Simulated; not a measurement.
# S_F (+1) in a 54-atom cell of LiF (Fm-3m), part 2 of 2

How does the lattice of LiF (Fm-3m) respond to S_F at charge +1, and which states lie at the filling edge? The model is a cell of 54 host atoms with 1 F taken out and 1 S put in.

Plane-wave PAW DFT, PBEsol; relaxation and single points of a defect supercell at fixed charge in a uniform background.

So far: Set-up; Relaxation, PBEsol.

**3. Levels and charges at this geometry**

Level of this step: plane-wave PAW DFT, PBEsol; single point of a charged defect supercell on the structure relaxed with PBEsol; PAW set soft_1.

The relaxed structure is kept and the sampling changed to a 2×2×2 shifted mesh. This run also reports how far each state near the gap is spread, and the spin density at the nuclei.

The sampling is now a 2×2×2 shifted mesh.

Contents of qp1_M2.point/input.yaml:

```yaml
crystal:
  checkpoint: "../qp1_M2.relax.run"
  host: checkpoint
total_charge: 1
basis:
  ecutwfc: 420
  xc_grid: 2
hamiltonian:
  xc: pbesol
  pseudopotentials: { kind: paw, paw: { folder: soft_1 }, xc_functional: pbe }
kpoints:
  mp_grid: { grid: [2, 2, 2], shift: [0.5, 0.5, 0.5] }
magnetization:
  spin_polarized: true
  initial_magnetization: 2
  spin_locking: { lock_magnetization: hard }
scf:
  occupations: { method: fermi_dirac, width: 0.01 }
  max_iter: 80
output:
  forces: true
  eigenvalues: true
  charged_corrections:
    epsilon: 2.09
    static_epsilon: 9.46
    defect_position: [0.5, 0.5, 0.5]
  eigenstates: { localisation: true }
  populations: true
  efg: {}
checkpoint:
  read: "../qp1_M2.relax.run"
  write: "../qp1_M2.point.run"
  compress: false
  write_wavefunctions: false
  write_every: 100000
```

Started as:

```console
$ dft run input.yaml --threads 4 --pin off --max-ram 7536MiB --backend cpu --events-out ev --progress --plain --runs-dir out
```

Numbers of over 12 decimals in the logs are rounded to 6 here.

What it wrote:

```text
[...]
crystal.checkpoint: the structure is that of <dir>, a `relax` run, at its step 7: its result, under pbesol at a charge of 1 e; 54 atoms read, 0 with a starting moment; crystal.structure_sha256 for this input is
[...]
Crystal: 54 atoms, lattice volume = 434.138 Å³
Basis set: ecut = 420 eV, 8441 PW (Γ), exchange–correlation on 120×120×120 points (8 copies of the dense FFT grid, shifted against one another)
Bands: 189, of which v1, the nominal top of the filled ones, is band 134 counted from 1 (133 counted from 0)
Symmetry: 1 space group operations
[...]
k-points: 4 of 8 (time reversal used)
[...]
Stability of the state it starts from, as read at its close in the collinear treatment: not read negative (Ritz values of 1 − χ₀K, real part plus size of imaginary part, from 1.1 to 1.4, by its mixing steps under no symmetry); [...]
Starting moments: Σ|m| = 2 μB on 54 of 54 sites; this step starts from the density that it was given
[...]
iter 1 solved again at ethr=2.64e-6 eV; its pass at ethr=3.10e-3 eV (dr2=7.06e-3 eV) is discarded
[...]
SCF iter   7: F=-27260.425149 eV  HF=-27260.425149 eV  |F-HF|=2.10e-8  |Δ(HF+E_count)|=   6.64e-8  Δρ=1.83e-6 (↑1.77e-6 ↓1.83e-6)  dr2=2.85e-8  dr2_m=3.43e-10  M=2.000 μB ∫|m|=2.072 μB  ethr=3.73e-11  ⟨swp⟩=17.1  Hψ=8650  notcnv=0
SCF 1 converged in 7 iterations: F = -27260.425149 eV  dr2 = 2.85e-8
[...]
SCF converged after 7 iterations
[...]
Magnetization: 2.0000 μB (135.0000 up, 133.0000 down)
Absolute magnetization: 2.0698 μB (∫|ρ↑−ρ↓|, with the PAW one-centre terms)
[...]
Per-site moments (μB) at R_I (Å): [(3.7587178769810585e-5, 0.804692), (0.00173678, 0.820239), (0.000544966, 0.817018), [... 51 left out ...]
Free energy (F): -27260.425149 eV
[...]
Internal energy: -27260.425149 eV  (E = F + TS)
E sigma→0 (E₀):  -27260.425149 eV
Fermi energy:    3.316765 (↑ 6.703093, ↓ 3.316765) eV
[...]
--- Forces (eV/Å), atoms counted from 1 ---
  atom   1  Li    -0.00450024     0.00095120    -0.00268602
  atom   2  F      0.00341986     0.00134690     0.00082348
  [... 25 atoms left out ...]
  atom  28  S     -0.00311198    -0.00150430    -0.00404751
  atom  29  Li     0.01570119     0.01976455    -0.01087445
  [... 2 atoms left out ...]
  atom  32  F      0.00100892     0.03329488    -0.03348677
  atom  33  Li     0.02833745    -0.01941022     0.02753426
  [... 1 atom left out ...]
  atom  35  Li     0.01267853    -0.02089232    -0.01872945
  [... 4 atoms left out ...]
  atom  40  F      0.03389703    -0.02564893     0.00328510
  [... 3 atoms left out ...]
  atom  44  F      0.03312220     0.00414068    -0.03480265
  atom  45  Li    -0.01178466     0.01384296     0.02189159
  [... 1 atom left out ...]
  atom  47  Li    -0.02001609     0.00986214    -0.01084235
  [... 3 atoms left out ...]
  atom  51  Li    -0.02324200    -0.02038513     0.01538184
  [... 3 atoms left out ...]
  max |Σ_I F_I| component: 9.38e-7 eV/Å
--- PAW observables at the nuclei: V_zz in 10²¹ V/m², potentials from the cell's mean, atoms counted from 1 ---
  [... 54 lines on atoms farther from the defect left out ...]
  atom  28  S  V_zz =   -33.004506   η = 0.0001   by run symmetry: allowed
            electrostatic potential = -1628.809319 V   contact ρ = 19838.739902 e/Å³   contact ρ_s (e/Å³): all electrons +0.093370, valence +0.303457
  atom  29  Li V_zz =    +0.058052   η = 0.7586   by run symmetry: allowed
[...]
atom  32  F  V_zz =    +2.323527   η = 0.5699   by run symmetry: allowed
[...]
atom  33  Li V_zz =    +0.062075   η = 0.7522   by run symmetry: allowed
[...]
atom  35  Li V_zz =    +0.058993   η = 0.7656   by run symmetry: allowed
[...]
atom  40  F  V_zz =    +2.267897   η = 0.5836   by run symmetry: allowed
[...]
atom  44  F  V_zz =    +2.283085   η = 0.5786   by run symmetry: allowed
[...]
atom  45  Li V_zz =    +0.058453   η = 0.7527   by run symmetry: allowed
[...]
atom  47  Li V_zz =    +0.057377   η = 0.7621   by run symmetry: allowed
[...]
atom  51  Li V_zz =    +0.060376   η = 0.7523   by run symmetry: allowed
[...]
--- Charged-cell corrections in eV (Makov–Payne, q = +1.000 e, ε = 2.090 of the electrons, 9.460 with the ions) ---
[...]
E_corr1          = +1.314032  (monopole, q²α_M/2εL)
  F Makov-Payne    = n/a  (the rows are of the electrons' constant alone; dft place-levels tells what screens the charge)
[...]
--- Band table (eV; the first three rows and the last of 8) ---
[...]
[... further k-points left out ...]
--- Löwdin populations: 54 sites ---
  site symbol       q [e]    m [muB]
     0     Li      2.2163     0.0003
     1      F      7.7147     0.0019
  [... 25 atoms left out ...]
    27      S      6.0496     1.5529
    28     Li      2.2390     0.0011
  [... 2 atoms left out ...]
    31      F      7.6784     0.0580
    32     Li      2.2391     0.0011
  [... 1 atom left out ...]
    34     Li      2.2391     0.0011
  [... 4 atoms left out ...]
    39      F      7.6793     0.0567
  [... 3 atoms left out ...]
    43      F      7.6791     0.0570
    44     Li      2.2390     0.0011
  [... 1 atom left out ...]
    46     Li      2.2390     0.0012
  [... 3 atoms left out ...]
    50     Li      2.2391     0.0011
  [... 3 atoms left out ...]
  spilling = 0.005882 (of n_electrons = 268.000000)
```

Wall time 58 s (4 threads of Arm Neoverse V1, shared host); peak memory 1.9 GiB.

Reading the cycles: dr2 is the Hartree energy of the density residual (eV), the measure of convergence; HF is the Harris–Foulkes estimate of the energy, which meets the free energy F at convergence.

Under PBEsol at a 2×2×2 shifted mesh the largest force component on this structure is 0.03 eV/Å.

States next to the filling edge at the first k-point, on the run's own zero (eigenstates.tsv). The participation number counts the atoms that a state is spread over, of 54; bands count from 0.

| spin | band | energy (eV) | occupation | participation | largest share on | share |
| --- | --- | --- | --- | --- | --- | --- |
| down | 127 | 1.139 | 1.00 | 16.6 | F8 | 0.12 |
| down | 128 | 1.164 | 1.00 | 14.6 | F54 | 0.11 |
| down | 129 | 1.164 | 1.00 | 14.7 | F54 | 0.12 |
| down | 130 | 1.217 | 1.00 | 23.1 | F36 | 0.07 |
| down | 131 | 1.217 | 1.00 | 23.0 | F48 | 0.07 |
| down | 132 | 3.093 | 1.00 | 2.8 | S28 | 0.59 |
| down | 133 | 3.706 | 0.00 | 2.7 | S28 | 0.60 |
| down | 134 | 3.706 | 0.00 | 2.7 | S28 | 0.60 |
| down | 135 | 10.811 | 0.00 | 52.2 | F2 | 0.02 |
| down | 136 | 11.610 | 0.00 | 46.5 | S28 | 0.05 |
| down | 137 | 11.881 | 0.00 | 38.9 | S28 | 0.06 |
| up | 129 | 1.128 | 1.00 | 14.6 | F54 | 0.14 |
| up | 130 | 1.201 | 1.00 | 19.4 | F36 | 0.08 |
| up | 131 | 1.201 | 1.00 | 19.4 | F48 | 0.08 |
| up | 132 | 2.321 | 1.00 | 3.7 | S28 | 0.49 |
| up | 133 | 2.321 | 1.00 | 3.7 | S28 | 0.49 |
| up | 134 | 2.587 | 1.00 | 3.1 | S28 | 0.56 |
| up | 135 | 10.791 | 0.00 | 52.1 | F2 | 0.02 |
| up | 136 | 11.544 | 0.00 | 43.2 | S28 | 0.07 |
| up | 137 | 11.690 | 0.00 | 30.6 | S28 | 0.11 |
| up | 138 | 11.690 | 0.00 | 30.6 | S28 | 0.11 |
| up | 139 | 11.903 | 0.00 | 45.7 | Li27 | 0.03 |

Under PBEsol at the first k-point of a 2×2×2 shifted mesh, the highest filled state is spin down, spread over 3 of 54 atoms, and the lowest empty one, 0.61 eV above it, is spin down, spread over 3 of 54 atoms.

Valence electrons by atom (Löwdin), nearest atoms first, with the excess over far atoms of the same element, which can also hold differences between inequivalent host sites (the log counts sites from 0):

| atom | distance from the centre (Å) | electrons | excess |
| --- | --- | --- | --- |
| S28 | 0.01 | 6.050 | - |
| Li51 | 2.28 | 2.239 | 0.022 |
| Li47 | 2.28 | 2.239 | 0.022 |
| Li35 | 2.29 | 2.239 | 0.022 |
| Li45 | 2.29 | 2.239 | 0.022 |
| Li33 | 2.29 | 2.239 | 0.023 |
| Li29 | 2.29 | 2.239 | 0.022 |
| F44 | 2.79 | 7.679 | -0.038 |

The largest moments in the atoms' spheres: S28 0.95, F32 0.06, F16 0.06, F12 0.06, F44 0.06, F40 0.06 μB.

Isotropic hyperfine couplings from the contact spin densities (Fermi contact term with core polarisation, no dipolar part), the largest:

| atom | isotope | distance from the centre (Å) | contact spin density (e/Å³) | A (MHz) |
| --- | --- | --- | --- | --- |
| F32 | 19F | 2.79 | 0.202 | 63.1 |
| F16 | 19F | 2.79 | 0.202 | 62.9 |
| F12 | 19F | 2.79 | 0.200 | 62.5 |
| F44 | 19F | 2.79 | 0.199 | 62.1 |
| F40 | 19F | 2.79 | 0.198 | 61.6 |
| F24 | 19F | 2.79 | 0.197 | 61.5 |
| F46 | 19F | 2.88 | 0.0234 | 7.3 |
| F34 | 19F | 2.89 | 0.0231 | 7.2 |
| F22 | 19F | 2.90 | 0.0231 | 7.2 |
| F30 | 19F | 2.89 | 0.0229 | 7.1 |

From the caveats of place-levels on the PBEsol run of this state at a 2×2×2 shifted mesh, each cut to its opening words:

- charge +1 (2 μB): its alignment with the host at atomic sites is doubtful: the cell is too small to show whether the defect's potential has decayed: take a larger one

**4. Outcome**

* charge: +1
* total moment: 2.00 μB, locked in the input
* energy gained in the first finished relaxation of this state as set up: 2.91 eV, from the randomly displaced start
* largest displacement from the ideal sites: 0.30 Å
* neighbours of S28: Li 2.28, Li 2.28, Li 2.29, Li 2.29, Li 2.29, Li 2.29 Å
* correction by place-levels, image charge and alignment (PBEsol): 0.59 eV
* move of S28 off its site: 0.00 Å
* highest filled state at the first k-point: spin down, spread over 3 of 54 atoms
* lowest empty state at the first k-point: 0.61 eV above it, spin down, spread over 3 of 54 atoms
* largest moment in an atom's sphere: 0.95 μB on S28
* largest contact hyperfine coupling: 63 MHz (19F, F32)

What this shows: At charge +1 the cell relaxes by 2.91 eV from its start (a figure that depends in part on that start) in its first finished relaxation; after the last one (PBEsol) atoms stand up to 0.30 Å from the ideal sites; at the first k-point the highest filled state is spread over 3 of 54 atoms and the lowest empty one lies 0.61 eV above it. place-levels (PBEsol) holds charge +1 at 2 μB (lowest) and 0 μB (0.55 eV over the lowest), and puts (+1/0) at 2.18 eV above the valence top, with a gap of 9.06 eV. The energy fell by 2.908 eV from the randomly displaced start; against the sites as typed, Li33 ends farthest off, by 0.30 Å, once the mean shift is taken out. Against a neutral run at the same places, place-levels reads the difference in charge as narrow (1.03 Å where it is widest against the cell, wide from 1.20 Å); the carrier so read can be that of either run. What this leaves open: the images are only 8.5 Å apart; PBEsol makes the gap too small and tends to spread out bound carriers.

[Logs are printed without paths, hosts, clocks, repeated set-up lines and the standing remarks that a program may print on its own settings, such as how far it seeks lower states.]

[Hosts, paths, dates, database ids (printed as entryN), source tags and the programs' standing remarks are cut or masked in the printed files.]

[A defect's name tells the site on which it was built; relaxed atoms can leave that site.]

[For some hosts the program warned that the k-mesh of the response run may be too coarse for force constants and the static dielectric constant; such warnings are not shown here.]
